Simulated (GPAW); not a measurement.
# F K-edge XANES of BaF2 (P6_3/mmc)

What does one-electron theory with a core hole give for the F K edge of BaF2 (P6_3/mmc)?

Method: X-ray absorption from dipole matrix elements to empty bands, plane-wave PAW LDA, in GPAW 26.7.0.

Most raw output is cut from this account.

## (1) The structure

Symmetry: P6_3/mmc, No. 194, hexagonal system. The conventional cell has a = 4.455 Å, b = 4.455 Å, c = 6.217 Å, α = 90.00°, β = 90.00°, γ = 120.00°. Nearest to Ba lie 11 F at 2.57 to 3.11 Å. Nearest to F lie 5 Ba at 2.57 to 3.11 Å. Nearest to F lie 6 F at 3.01 Å and 6 Ba at 3.01 Å. Farther neighbours and most contacts between anions are not listed.

As a file:

```
Ba F
1.0
     4.45539    0.00000    0.00000
    -2.22770    3.85848    0.00000
     0.00000    0.00000    6.21667
Ba F
2 4
Direct
  0.66667 0.33333 0.75000
  0.33333 0.66667 0.25000
  0.33333 0.66667 0.75000
  0.66667 0.33333 0.25000
  0.00000 0.00000 0.00000
  0.00000 0.00000 0.50000
```

## (2) The field without a hole

A plain self-consistent run shows whether there is a gap, which decides the set-up of the core-hole run.

Input file scf.py:

```python
import numpy as np
from ase import Atoms
from ase.parallel import parprint, paropen
from gpaw import GPAW, PW, FermiDirac, Mixer, MixerDif, setup_paths
from gpaw.test import gen
setup_paths.insert(0, '.')
gen('F', name='nch1s', xcname='LDA', corehole=(1, 0, 0), write_xml=True)
from gpaw.mpi import world
world.barrier()

atoms = Atoms('Ba2F4',
    cell=[[4.45539047, 0, 0],
     [-2.22769523, 3.85848133, 0],
     [0, 0, 6.21667]],
    scaled_positions=[[0.66666667, 0.33333333, 0.75],
     [0.33333333, 0.66666667, 0.25],
     [0.33333333, 0.66666667, 0.75],
     [0.66666667, 0.33333333, 0.25],
     [0, 0, 0],
     [0, 0, 0.5]],
    pbc=True)
atoms.calc = calc = GPAW(legacy_gpaw=True, mode=PW(500), xc='LDA', setups={2: 'nch1s'},
    kpts={'size': (7, 7, 4), 'gamma': True}, occupations=FermiDirac(0.05),
    charge=0, mixer=Mixer(0.1, 5, 50), maxiter=150,
    convergence={'density': 0.0001}, txt='scf.txt')
energy = atoms.get_potential_energy() + calc.get_reference_energy()
ef = calc.get_fermi_level()
out = dict(energy=energy, fermi=ef, forces=atoms.get_forces().tolist())
parprint(f'all-electron energy {energy:.4f} eV, Fermi level {ef:.4f} eV')
ev = np.array([[calc.get_eigenvalues(k, s) for k in range(len(calc.get_ibz_k_points()))] for s in range(calc.get_number_of_spins())])
out['homo'], out['lumo'], out['counts'] = ev[ev < ef].max(), ev[ev > ef].min(), sorted(set((ev < ef).sum((0, 2)).tolist()))
out['filled'] = (ev[:, 0] < ef).sum(1).tolist()
import json
with paropen('out.json', 'w') as f:
    json.dump(out, f)
```

Run with:

```
> OMP_NUM_THREADS=1 mpirun -n 4 gpaw python scf.py
```

The job ended after 91 s (4 MPI ranks of Arm Neoverse N1, shared host; peak memory 0.24 GiB; 6.1 min of CPU time).

The mesh shows a gap of 5.65 eV, so the hole is first treated in a charged cell, without the excited electron.

## (3) Spectrum without a core hole, F atom 3

This cheap baseline ignores the attraction of the hole: it shows the absorber's empty states as they are in the ground state. The data set with a hole of occupation 0 only carries the core orbital.

The absorber has 3 Ba at 2.57 Å and 2 Ba at 3.11 Å (distorted trigonal bipyramidal, site symmetry -6m2).

Input file xas.py:

```python
import numpy as np
from ase import Atoms
from ase.parallel import parprint, paropen
from gpaw import GPAW, PW, FermiDirac, Mixer, MixerDif, setup_paths
from gpaw.test import gen
setup_paths.insert(0, '.')
gen('F', name='nch1s', xcname='LDA', corehole=(1, 0, 0), write_xml=True)
from gpaw.mpi import world
world.barrier()

atoms = Atoms('Ba2F4',
    cell=[[4.45539047, 0, 0],
     [-2.22769523, 3.85848133, 0],
     [0, 0, 6.21667]],
    scaled_positions=[[0.66666667, 0.33333333, 0.75],
     [0.33333333, 0.66666667, 0.25],
     [0.33333333, 0.66666667, 0.75],
     [0.66666667, 0.33333333, 0.25],
     [0, 0, 0],
     [0, 0, 0.5]],
    pbc=True)
atoms.calc = calc = GPAW(legacy_gpaw=True, mode=PW(500), xc='LDA', setups={2: 'nch1s'},
    kpts={'size': (7, 7, 4), 'gamma': True}, occupations=FermiDirac(0.02),
    charge=0, mixer=Mixer(0.1, 5, 50), maxiter=150,
    convergence={'density': 0.0001}, txt='scf.txt')
energy = atoms.get_potential_energy() + calc.get_reference_energy()
ef = calc.get_fermi_level()
out = dict(energy=energy, fermi=ef, forces=atoms.get_forces().tolist())
parprint(f'all-electron energy {energy:.4f} eV, Fermi level {ef:.4f} eV')
ev = np.array([[calc.get_eigenvalues(k, s) for k in range(len(calc.get_ibz_k_points()))] for s in range(calc.get_number_of_spins())])
out['homo'], out['lumo'], out['counts'] = ev[ev < ef].max(), ev[ev > ef].min(), sorted(set((ev < ef).sum((0, 2)).tolist()))
out['filled'] = (ev[:, 0] < ef).sum(1).tolist()

from ase.units import Ha
from gpaw.xas import dipole_matrix_elements
nb = int(calc.get_number_of_electrons() / 2) + 67
top, nb = nb, nb + 8 + nb // 12
nscf = calc.fixed_density(kpts={'size': (6, 6, 4), 'gamma': True}, nbands=nb,
    convergence={'bands': top, 'eigenstates': 1e-5}, maxiter=60, txt='nscf.txt')
cell = atoms.cell.array
ops = [cell.T @ U.T @ np.linalg.inv(cell.T) for U in nscf.wfs.kd.symmetry.op_scc]
filled = [24]  # bands filled in the ground state, by spin
E = np.arange(-25, 34, 0.1)
fwhm = np.interp(E, [4, 25], [0.9, 3.5])
Y, X, zero, highest = 0, 0, 1e9, 1e9
for spin in range(nscf.get_number_of_spins()):
    wfs = nscf.wfs
    A = dipole_matrix_elements(wfs.setups[2])
    eps = np.zeros((wfs.kd.nibzkpts, nb))
    d = np.zeros((3, A.shape[1], wfs.kd.nibzkpts, nb), complex)
    for kpt in wfs.kpt_u:
        if kpt.s == spin and 2 in kpt.P_ani:
            eps[kpt.k] = kpt.eps_n * Ha
            d[:, :, kpt.k] = (kpt.weight * wfs.nspins / 2) ** 0.5 * np.inner(A, kpt.P_ani[2])
    world.sum(eps)
    world.sum(d)
    T = np.einsum('amkn,bmkn->abkn', d, d.conj()).real
    T = sum(np.einsum('ai,ijkn,bj->abkn', R, T, R) for R in ops) / len(ops)
    empty = np.ones_like(eps, bool) & (np.arange(nb) >= filled[spin])
    zero, highest = min(zero, eps[empty].min()), min(highest, eps[:, top - 1].min())
    lines = [(eps, T, empty)] if spin == 0 else lines + [(eps, T, empty)]
for eps, T, empty in lines:
    f = np.einsum('aakn->akn', T).reshape(3, -1)
    x = eps.ravel() - zero
    w = np.interp(x, E, fwhm) / 2.35482
    g = np.exp(-0.5 * ((E[:, None] - x) / w) ** 2) / (w * (2 * np.pi) ** 0.5)
    Y = Y + (f * empty.ravel()) @ g.T
    X = X + (f * ~empty.ravel()) @ g.T
out.update(E=E.round(2).tolist(), xas=Y.tolist(), xes=X.tolist(), zero=zero, valid=highest - zero, nk=len(eps), nb=nb)
for i in range(0, len(E), 10):
    parprint(f'{E[i]:7.2f}', *(f'{v:10.3e}' for v in Y[:, i]))
import json
with paropen('out.json', 'w') as f:
    json.dump(out, f)
```

Run with:

```
> OMP_NUM_THREADS=1 mpirun -n 4 gpaw python xas.py
```

The job ended after 4.1 min (4 MPI ranks; peak memory 0.44 GiB; 16 min of CPU time).

The F K spectrum, F atom 3, no core hole (energy from the lowest empty level; intensity scaled to a mean of 1 over the first 20 eV; polarised curves are means over the symmetry-equivalent atoms):

| E (eV) | isotropic | ε ⊥ c | ε ∥ c |
| --- | --- | --- | --- |
| -2.00 | 0.00 | 0.00 | 0.00 |
| -1.25 | 0.00 | 0.00 | 0.00 |
| -0.50 | 0.00 | 0.00 | 0.00 |
| 0.25 | 0.07 | 0.02 | 0.19 |
| 1.00 | 0.80 | 0.16 | 2.08 |
| 1.75 | 1.80 | 0.50 | 4.38 |
| 2.50 | 1.31 | 0.98 | 1.98 |
| 3.25 | 1.56 | 1.55 | 1.58 |
| 4.00 | 2.25 | 2.80 | 1.15 |
| 4.75 | 1.88 | 2.62 | 0.41 |
| 5.50 | 0.53 | 0.68 | 0.22 |
| 6.25 | 0.61 | 0.75 | 0.33 |
| 7.00 | 0.76 | 0.91 | 0.45 |
| 7.75 | 0.64 | 0.69 | 0.54 |
| 8.50 | 0.67 | 0.68 | 0.67 |
| 9.25 | 0.96 | 0.94 | 1.00 |
| 10.00 | 1.37 | 1.37 | 1.38 |
| 10.75 | 1.61 | 1.65 | 1.51 |
| 11.50 | 1.40 | 1.39 | 1.44 |
| 12.25 | 1.06 | 0.92 | 1.34 |
| 13.00 | 0.91 | 0.77 | 1.18 |
| 13.75 | 0.79 | 0.72 | 0.95 |
| 14.50 | 0.64 | 0.58 | 0.75 |
| 15.25 | 0.53 | 0.51 | 0.56 |
| 16.00 | 0.54 | 0.59 | 0.44 |
| 16.75 | 0.66 | 0.77 | 0.44 |
| 17.50 | 0.78 | 0.92 | 0.50 |
| 18.25 | 0.85 | 0.98 | 0.58 |
| 19.00 | 0.88 | 0.98 | 0.67 |
| 19.75 | 0.89 | 0.95 | 0.78 |
| 20.50 | 0.91 | 0.92 | 0.87 |
| 21.25 | 0.91 | 0.90 | 0.92 |
| 22.00 | 0.90 | 0.88 | 0.93 |
| 22.75 | 0.88 | 0.86 | 0.93 |
| 23.50 | 0.84 | 0.81 | 0.90 |
| 24.25 | 0.78 | 0.74 | 0.85 |
| 25.00 | 0.71 | 0.67 | 0.79 |
| 25.75 | 0.67 | 0.63 | 0.74 |
| 26.50 | 0.69 | 0.66 | 0.74 |
| 27.25 | 0.76 | 0.75 | 0.77 |
| 28.00 | 0.85 | 0.88 | 0.80 |
| 28.75 | 0.94 | 1.01 | 0.81 |
| 29.50 | 1.01 | 1.09 | 0.84 |
| 30.25 | 1.04 | 1.09 | 0.95 |

Main maxima below 24 eV (height): 1.8 eV (1.80), 4.2 eV (2.31), 7.0 eV (0.76), 10.8 eV (1.61) and 21.1 eV (0.91). A K edge sees empty p states on the absorber.

The same matrix elements for filled bands give the F K emission of F atom 3 (ground-state approximation; energy from the lowest empty level, largest value 1):

| E (eV) | emission |
| --- | --- |
| -24.00 | 0.00 |
| -23.25 | 0.00 |
| -22.50 | 0.00 |
| -21.75 | 0.00 |
| -21.00 | 0.00 |
| -20.25 | 0.00 |
| -19.50 | 0.00 |
| -18.75 | 0.00 |
| -18.00 | 0.00 |
| -17.25 | 0.00 |
| -16.50 | 0.00 |
| -15.75 | 0.00 |
| -15.00 | 0.02 |
| -14.25 | 0.01 |
| -13.50 | 0.00 |
| -12.75 | 0.00 |
| -12.00 | 0.00 |
| -11.25 | 0.00 |
| -10.50 | 0.00 |
| -9.75 | 0.00 |
| -9.00 | 0.01 |
| -8.25 | 0.37 |
| -7.50 | 0.96 |
| -6.75 | 0.41 |
| -6.00 | 0.17 |
| -5.25 | 0.01 |
| -4.50 | 0.00 |
| -3.75 | 0.00 |
| -3.00 | 0.00 |
| -2.25 | 0.00 |
| -1.50 | 0.00 |
| -0.75 | 0.00 |
| 0.00 | 0.00 |
| 0.75 | 0.00 |
| 1.50 | 0.00 |
| 2.25 | 0.00 |
| 3.00 | 0.00 |

Emission maxima: -7.6 eV (1.00).

## (4) Spectrum without a core hole, F atom 5

Without a hole the spectrum is the empty density of states of the right symmetry on the absorber, weighted by matrix elements. It needs only the small cell and serves as the baseline. The data set with a hole of occupation 0 only carries the core orbital.

The absorber has 2 F at 3.01 Å, 2 Ba at 3.01 Å, 1 F at 3.01 Å, 2 Ba at 3.01 Å, 1 F at 3.01 Å, 1 Ba at 3.01 Å, 2 F at 3.01 Å, 1 Ba at 3.01 Å and 2 F at 3.11 Å (14-fold, site symmetry -3m).

Changes to xas.py since step 3:

```diff
@@ -21,3 +21,3 @@
     pbc=True)
-atoms.calc = calc = GPAW(legacy_gpaw=True, mode=PW(500), xc='LDA', setups={2: 'nch1s'},
+atoms.calc = calc = GPAW(legacy_gpaw=True, mode=PW(500), xc='LDA', setups={4: 'nch1s'},
     kpts={'size': (7, 7, 4), 'gamma': True}, occupations=FermiDirac(0.02),
@@ -47,3 +47,3 @@
     wfs = nscf.wfs
-    A = dipole_matrix_elements(wfs.setups[2])
+    A = dipole_matrix_elements(wfs.setups[4])
     eps = np.zeros((wfs.kd.nibzkpts, nb))
@@ -51,5 +51,5 @@
     for kpt in wfs.kpt_u:
-        if kpt.s == spin and 2 in kpt.P_ani:
+        if kpt.s == spin and 4 in kpt.P_ani:
             eps[kpt.k] = kpt.eps_n * Ha
-            d[:, :, kpt.k] = (kpt.weight * wfs.nspins / 2) ** 0.5 * np.inner(A, kpt.P_ani[2])
+            d[:, :, kpt.k] = (kpt.weight * wfs.nspins / 2) ** 0.5 * np.inner(A, kpt.P_ani[4])
     world.sum(eps)
```

Run time: 4.1 min. Hardware: 4 MPI ranks; peak memory 0.44 GiB.

The F K spectrum, F atom 5, no core hole (energy from the lowest empty level; intensity scaled to a mean of 1 over the first 20 eV; polarised curves are means over the symmetry-equivalent atoms):

| E (eV) | isotropic | ε ⊥ c | ε ∥ c |
| --- | --- | --- | --- |
| -2.00 | 0.00 | 0.00 | 0.00 |
| -1.25 | 0.00 | 0.00 | 0.00 |
| -0.50 | 0.00 | 0.00 | 0.00 |
| 0.25 | 0.08 | 0.12 | 0.00 |
| 1.00 | 0.65 | 0.95 | 0.04 |
| 1.75 | 1.42 | 1.98 | 0.31 |
| 2.50 | 1.53 | 1.70 | 1.20 |
| 3.25 | 1.76 | 1.31 | 2.64 |
| 4.00 | 2.18 | 1.63 | 3.28 |
| 4.75 | 1.65 | 1.99 | 0.97 |
| 5.50 | 0.71 | 0.80 | 0.51 |
| 6.25 | 0.83 | 1.02 | 0.47 |
| 7.00 | 1.11 | 1.31 | 0.72 |
| 7.75 | 0.93 | 0.98 | 0.83 |
| 8.50 | 0.93 | 0.94 | 0.92 |
| 9.25 | 1.21 | 1.16 | 1.30 |
| 10.00 | 1.36 | 1.13 | 1.83 |
| 10.75 | 1.25 | 0.97 | 1.83 |
| 11.50 | 1.05 | 0.91 | 1.34 |
| 12.25 | 0.87 | 0.83 | 0.95 |
| 13.00 | 0.78 | 0.76 | 0.83 |
| 13.75 | 0.76 | 0.80 | 0.69 |
| 14.50 | 0.75 | 0.89 | 0.49 |
| 15.25 | 0.71 | 0.89 | 0.36 |
| 16.00 | 0.67 | 0.82 | 0.38 |
| 16.75 | 0.67 | 0.76 | 0.49 |
| 17.50 | 0.67 | 0.70 | 0.60 |
| 18.25 | 0.68 | 0.67 | 0.71 |
| 19.00 | 0.73 | 0.70 | 0.79 |
| 19.75 | 0.77 | 0.76 | 0.80 |
| 20.50 | 0.77 | 0.79 | 0.74 |
| 21.25 | 0.75 | 0.78 | 0.70 |
| 22.00 | 0.75 | 0.77 | 0.71 |
| 22.75 | 0.79 | 0.80 | 0.77 |
| 23.50 | 0.85 | 0.86 | 0.83 |
| 24.25 | 0.90 | 0.91 | 0.88 |
| 25.00 | 0.91 | 0.91 | 0.92 |
| 25.75 | 0.90 | 0.86 | 0.98 |
| 26.50 | 0.88 | 0.81 | 1.04 |
| 27.25 | 0.88 | 0.78 | 1.08 |
| 28.00 | 0.88 | 0.78 | 1.09 |
| 28.75 | 0.91 | 0.82 | 1.09 |
| 29.50 | 0.96 | 0.89 | 1.09 |
| 30.25 | 1.03 | 0.99 | 1.11 |

Main maxima below 24 eV (height): 3.9 eV (2.20), 7.0 eV (1.11) and 10.0 eV (1.36). 

The same matrix elements for filled bands give the F K emission of F atom 5 (ground-state approximation; energy from the lowest empty level, largest value 1):

| E (eV) | emission |
| --- | --- |
| -24.00 | 0.00 |
| -23.25 | 0.00 |
| -22.50 | 0.00 |
| -21.75 | 0.00 |
| -21.00 | 0.00 |
| -20.25 | 0.00 |
| -19.50 | 0.00 |
| -18.75 | 0.00 |
| -18.00 | 0.00 |
| -17.25 | 0.00 |
| -16.50 | 0.00 |
| -15.75 | 0.00 |
| -15.00 | 0.00 |
| -14.25 | 0.00 |
| -13.50 | 0.00 |
| -12.75 | 0.00 |
| -12.00 | 0.00 |
| -11.25 | 0.00 |
| -10.50 | 0.00 |
| -9.75 | 0.00 |
| -9.00 | 0.00 |
| -8.25 | 0.05 |
| -7.50 | 0.10 |
| -6.75 | 0.59 |
| -6.00 | 0.84 |
| -5.25 | 0.09 |
| -4.50 | 0.00 |
| -3.75 | 0.00 |
| -3.00 | 0.00 |
| -2.25 | 0.00 |
| -1.50 | 0.00 |
| -0.75 | 0.00 |
| 0.00 | 0.00 |
| 0.75 | 0.00 |
| 1.50 | 0.00 |
| 2.25 | 0.00 |
| 3.00 | 0.00 |

Emission maxima: -6.2 eV (1.00).

## (5) Supercell without a hole, the energy reference

The photon energy needs a difference of total energies, so the cell and mesh of the coming hole run are first run without a hole.

Changes to scf.py since step 2:

```diff
@@ -10,15 +10,27 @@
 
-atoms = Atoms('Ba2F4',
-    cell=[[4.45539047, 0, 0],
-     [-2.22769523, 3.85848133, 0],
-     [0, 0, 6.21667]],
-    scaled_positions=[[0.66666667, 0.33333333, 0.75],
-     [0.33333333, 0.66666667, 0.25],
-     [0.33333333, 0.66666667, 0.75],
-     [0.66666667, 0.33333333, 0.25],
+atoms = Atoms('Ba6F12',
+    cell=[[-4.45539047, 0, -6.21667],
+     [2.22769523, 3.85848133, -6.21667],
+     [2.22769523, -3.85848133, -6.21667]],
+    scaled_positions=[[0.41666667, 0.08333333, 0.75],
+     [0.75, 0.41666667, 0.08333333],
+     [0.08333333, 0.75, 0.41666667],
+     [0.91666667, 0.25, 0.58333333],
+     [0.25, 0.58333333, 0.91666667],
+     [0.58333333, 0.91666667, 0.25],
+     [0.75, 0.08333333, 0.41666667],
+     [0.08333333, 0.41666667, 0.75],
+     [0.41666667, 0.75, 0.08333333],
+     [0.58333333, 0.25, 0.91666667],
+     [0.91666667, 0.58333333, 0.25],
+     [0.25, 0.91666667, 0.58333333],
      [0, 0, 0],
-     [0, 0, 0.5]],
+     [0.33333333, 0.33333333, 0.33333333],
+     [0.66666667, 0.66666667, 0.66666667],
+     [0.83333333, 0.83333333, 0.83333333],
+     [0.16666667, 0.16666667, 0.16666667],
+     [0.5, 0.5, 0.5]],
     pbc=True)
-atoms.calc = calc = GPAW(legacy_gpaw=True, mode=PW(500), xc='LDA', setups={2: 'nch1s'},
-    kpts={'size': (7, 7, 4), 'gamma': True}, occupations=FermiDirac(0.05),
+atoms.calc = calc = GPAW(legacy_gpaw=True, mode=PW(500), xc='LDA', setups={6: 'nch1s'},
+    kpts={'size': (3, 3, 3), 'gamma': True}, occupations=FermiDirac(0.02),
     charge=0, mixer=Mixer(0.1, 5, 50), maxiter=150,
```

Run with:

```
> OMP_NUM_THREADS=1 mpirun -n 4 gpaw python scf.py
```

It took 2.8 min on 4 MPI ranks; peak memory 0.38 GiB.

Reference energy: -1359141.783 eV with the cores included.

## (6) Spectrum with FCH, F atom 3

The holes are 7.6 Å apart. In GPAW the data set carries the hole's charge, so charge=0 means a charged cell and charge=-1 a neutral one. The excited electron is left out and a uniform background balances the charge. After the field has converged, empty bands are computed with the density fixed and the dipole matrix elements are summed.

Changes to xas.py since step 4:

```diff
@@ -6,3 +6,3 @@
 setup_paths.insert(0, '.')
-gen('F', name='nch1s', xcname='LDA', corehole=(1, 0, 0), write_xml=True)
+gen('F', name='fch1s', xcname='LDA', corehole=(1, 0, 1), write_xml=True)
 from gpaw.mpi import world
@@ -10,15 +10,27 @@
 
-atoms = Atoms('Ba2F4',
-    cell=[[4.45539047, 0, 0],
-     [-2.22769523, 3.85848133, 0],
-     [0, 0, 6.21667]],
-    scaled_positions=[[0.66666667, 0.33333333, 0.75],
-     [0.33333333, 0.66666667, 0.25],
-     [0.33333333, 0.66666667, 0.75],
-     [0.66666667, 0.33333333, 0.25],
+atoms = Atoms('Ba6F12',
+    cell=[[-4.45539047, 0, -6.21667],
+     [2.22769523, 3.85848133, -6.21667],
+     [2.22769523, -3.85848133, -6.21667]],
+    scaled_positions=[[0.41666667, 0.08333333, 0.75],
+     [0.75, 0.41666667, 0.08333333],
+     [0.08333333, 0.75, 0.41666667],
+     [0.91666667, 0.25, 0.58333333],
+     [0.25, 0.58333333, 0.91666667],
+     [0.58333333, 0.91666667, 0.25],
+     [0.75, 0.08333333, 0.41666667],
+     [0.08333333, 0.41666667, 0.75],
+     [0.41666667, 0.75, 0.08333333],
+     [0.58333333, 0.25, 0.91666667],
+     [0.91666667, 0.58333333, 0.25],
+     [0.25, 0.91666667, 0.58333333],
      [0, 0, 0],
-     [0, 0, 0.5]],
+     [0.33333333, 0.33333333, 0.33333333],
+     [0.66666667, 0.66666667, 0.66666667],
+     [0.83333333, 0.83333333, 0.83333333],
+     [0.16666667, 0.16666667, 0.16666667],
+     [0.5, 0.5, 0.5]],
     pbc=True)
-atoms.calc = calc = GPAW(legacy_gpaw=True, mode=PW(500), xc='LDA', setups={4: 'nch1s'},
-    kpts={'size': (7, 7, 4), 'gamma': True}, occupations=FermiDirac(0.02),
+atoms.calc = calc = GPAW(legacy_gpaw=True, mode=PW(500), xc='LDA', setups={6: 'fch1s'},
+    kpts={'size': (3, 3, 3), 'gamma': True}, occupations=FermiDirac(0.02),
     charge=0, mixer=Mixer(0.1, 5, 50), maxiter=150,
@@ -35,5 +47,5 @@
 from gpaw.xas import dipole_matrix_elements
-nb = int(calc.get_number_of_electrons() / 2) + 67
+nb = int(calc.get_number_of_electrons() / 2) + 193
 top, nb = nb, nb + 8 + nb // 12
-nscf = calc.fixed_density(kpts={'size': (6, 6, 4), 'gamma': True}, nbands=nb,
+nscf = calc.fixed_density(kpts={'size': (4, 4, 4), 'gamma': True}, nbands=nb,
     convergence={'bands': top, 'eigenstates': 1e-5}, maxiter=60, txt='nscf.txt')
@@ -41,4 +53,4 @@
 ops = [cell.T @ U.T @ np.linalg.inv(cell.T) for U in nscf.wfs.kd.symmetry.op_scc]
-filled = [24]  # bands filled in the ground state, by spin
-E = np.arange(-25, 34, 0.1)
+filled = [72]  # bands filled in the ground state, by spin
+E = np.arange(-6, 34, 0.1)
 fwhm = np.interp(E, [4, 25], [0.9, 3.5])
@@ -47,3 +59,3 @@
     wfs = nscf.wfs
-    A = dipole_matrix_elements(wfs.setups[4])
+    A = dipole_matrix_elements(wfs.setups[6])
     eps = np.zeros((wfs.kd.nibzkpts, nb))
@@ -51,5 +63,5 @@
     for kpt in wfs.kpt_u:
-        if kpt.s == spin and 4 in kpt.P_ani:
+        if kpt.s == spin and 6 in kpt.P_ani:
             eps[kpt.k] = kpt.eps_n * Ha
-            d[:, :, kpt.k] = (kpt.weight * wfs.nspins / 2) ** 0.5 * np.inner(A, kpt.P_ani[4])
+            d[:, :, kpt.k] = (kpt.weight * wfs.nspins / 2) ** 0.5 * np.inner(A, kpt.P_ani[6])
     world.sum(eps)
```

Run with:

```
> OMP_NUM_THREADS=1 mpirun -n 4 gpaw python xas.py
```

The job ended after 26 min (4 MPI ranks; peak memory 0.95 GiB).

The F K spectrum, F atom 3, full core hole (charged cell) (energy from the lowest empty level; intensity scaled to a mean of 1 over the first 20 eV; polarised curves are means over the symmetry-equivalent atoms):

| E (eV) | isotropic | ε ⊥ c | ε ∥ c |
| --- | --- | --- | --- |
| -2.00 | 0.00 | 0.00 | 0.00 |
| -1.25 | 0.00 | 0.00 | 0.00 |
| -0.50 | 0.01 | 0.00 | 0.02 |
| 0.25 | 0.51 | 0.02 | 1.50 |
| 1.00 | 1.75 | 0.22 | 4.82 |
| 1.75 | 1.42 | 1.33 | 1.59 |
| 2.50 | 1.73 | 2.39 | 0.41 |
| 3.25 | 1.97 | 2.71 | 0.47 |
| 4.00 | 1.58 | 2.06 | 0.64 |
| 4.75 | 0.70 | 0.91 | 0.26 |
| 5.50 | 0.32 | 0.39 | 0.18 |
| 6.25 | 0.51 | 0.58 | 0.37 |
| 7.00 | 0.65 | 0.72 | 0.51 |
| 7.75 | 0.70 | 0.70 | 0.70 |
| 8.50 | 0.92 | 0.86 | 1.05 |
| 9.25 | 1.34 | 1.32 | 1.38 |
| 10.00 | 1.56 | 1.54 | 1.61 |
| 10.75 | 1.30 | 1.21 | 1.47 |
| 11.50 | 0.99 | 0.87 | 1.24 |
| 12.25 | 0.81 | 0.69 | 1.04 |
| 13.00 | 0.69 | 0.59 | 0.88 |
| 13.75 | 0.60 | 0.54 | 0.72 |
| 14.50 | 0.55 | 0.54 | 0.56 |
| 15.25 | 0.57 | 0.63 | 0.45 |
| 16.00 | 0.70 | 0.83 | 0.42 |
| 16.75 | 0.87 | 1.05 | 0.50 |
| 17.50 | 0.98 | 1.16 | 0.63 |
| 18.25 | 1.03 | 1.15 | 0.77 |
| 19.00 | 1.04 | 1.10 | 0.92 |
| 19.75 | 1.05 | 1.05 | 1.06 |
| 20.50 | 1.04 | 0.99 | 1.15 |
| 21.25 | 1.01 | 0.93 | 1.18 |
| 22.00 | 0.97 | 0.88 | 1.16 |
| 22.75 | 0.93 | 0.83 | 1.11 |
| 23.50 | 0.88 | 0.79 | 1.06 |
| 24.25 | 0.85 | 0.79 | 0.99 |
| 25.00 | 0.86 | 0.82 | 0.93 |
| 25.75 | 0.90 | 0.90 | 0.90 |
| 26.50 | 0.99 | 1.02 | 0.91 |
| 27.25 | 1.08 | 1.14 | 0.95 |
| 28.00 | 1.13 | 1.20 | 1.00 |
| 28.75 | 1.15 | 1.19 | 1.06 |
| 29.50 | 1.14 | 1.13 | 1.16 |
| 30.25 | 1.12 | 1.04 | 1.28 |

Main maxima below 24 eV (height): 1.0 eV (1.75), 3.4 eV (1.98), 9.9 eV (1.57) and 19.8 eV (1.05). 

The hole costs E(hole) − E(ground) = 681.61 eV, and the lowest empty level of the hole cell on the spectrum's mesh lies at 8.82 eV, which puts the zero at 690.43 eV. One term is added: -9.89 eV, since the hole is spin-paired here and a spin-polarised one costs that much less in the free atom (computed apart). The photon energy is then 680.54 eV. The functional and the charged cell's background leave an error in such absolute values: in the free atom LDA prices this hole 4.7 eV below PBE (computed apart), and PBE is itself good to a few eV.

(Continued in part 2 of 2.)

[Logs are printed without paths, hosts, clocks, repeated set-up lines and the standing remarks that a program may print on its own settings, such as how far it seeks lower states.]

[Hosts, paths, dates, database ids (printed as entryN), source tags and the programs' standing remarks are cut or masked in the printed files.]

[Lists of maxima count a maximum above −3 eV only where it reaches 4 % of the highest in the window and stands out from its surroundings by 2 % of it (1.5 % where it reaches 55 %); shoulders and weaker maxima are passed over, and of the rest the first, up to two pre-edge ones and the few strongest are named.]
